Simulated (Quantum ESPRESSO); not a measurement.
Records of electronic-structure calculations. Some values are withheld and marked by numbers in brackets.

MgO (Periclase): zone-centre phonons. It takes space group Fm-3m (No. 225, cubic). The conventional cell has a = 4.160 Å, b = 4.160 Å, c = 4.160 Å, α = 90.00°, β = 90.00°, γ = 90.00°. Nearest to Mg lie 6 O at 2.08 Å. O has 6 Mg at 2.08 Å nearest. Farther neighbours and most contacts between anions are not listed. The calculation used DFT LDA, scalar-relativistic, plane waves, PseudoDojo norm-conserving pseudopotentials in Quantum ESPRESSO 7.5, with cutoff 84 Ry, 8×8×8 k-mesh, fixed occupations, response threshold 1.00e-18, field response on, q point (0, 0, 0) in one of its runs. The space group after relaxation is Fm-3m. The volume per atom is 9.00 Å³ and the gap on the k-mesh is 5.06 eV. The highest optical zone-centre mode (no LO-TO term) is 409.2 cm⁻¹, the highest mode moved by the LO-TO term is [1] and the mean high-frequency dielectric constant is 3.17. The largest Born charge in size (third of the trace) is 1.97 e and the mean static dielectric constant is 9.75. The imaginary optical modes at the zone centre (no q mesh in this session) are none. The database entry behind the starting cell differs from later determinations by our own check (about 0.1 % long). Left out of this account: PBE with PseudoDojo NC, since it is gradient-corrected and no frozen-mode check or second program bears its response out; PBEsol with PseudoDojo NC, since it is gradient-corrected and no frozen-mode check or second program bears its response out. What is said of the levels holds for those shown. These are harmonic frequencies at zero temperature: anharmonic shifts and linewidths and thermal expansion are left out.

```
CELL_PARAMETERS angstrom
0.00000 2.08016 2.08016
2.08016 0.00000 2.08016
2.08016 2.08016 0.00000
ATOMIC_POSITIONS crystal
Mg 0.00000 0.00000 0.00000
O 0.50000 0.50000 0.50000
```

**Question.** What are the withheld values?

[1] highest mode moved by the LO-TO term (MgO (Periclase)): 717.5 cm⁻¹. Along the directions run, the highest mode that the macroscopic field moves lies at 717 cm⁻¹.

Wall times in the study that this comes from, which may hold more runs than are used here (LDA, MgO, 2 atoms, k-mesh 8×8×8), on shared hosts:

| program | run | cutoff | hardware | runs | wall time |
| --- | --- | --- | --- | --- | --- |
| Quantum ESPRESSO's pw.x | SCF | 84 Ry | 4 MPI ranks of Intel Xeon Platinum 8175M at 2.50GHz (Skylake/Cascade Lake) | 2 | 4.7 to 5.9 s each |
| Quantum ESPRESSO's pw.x | cell relaxation | 101 Ry | 4 MPI ranks of Intel Xeon Platinum 8175M at 2.50GHz (Skylake/Cascade Lake) | 1 | 23 s |
| Quantum ESPRESSO's ph.x | phonons by linear response | 84 Ry | 4 MPI ranks of Intel Xeon Platinum 8175M at 2.50GHz (Skylake/Cascade Lake) | 1 | 72 s |
| Quantum ESPRESSO's dynmat.x | zone-centre modes, IR and Raman | 84 Ry | 1 thread of Intel Xeon Platinum 8175M at 2.50GHz (Skylake/Cascade Lake) | 2 | 0.65 to 0.66 s each |

Each time is that of one step. Some steps read the files of earlier runs, which need not all be listed here.

[Host names and launcher messages were left out of these logs when they were recorded.]

[Logs are printed without paths, hosts, clocks, repeated set-up lines and the standing remarks that a program may print on its own settings, such as how far it seeks lower states.]

[Hosts, paths, dates, database ids (printed as entryN), source tags and the programs' standing remarks are cut or masked in the printed files.]
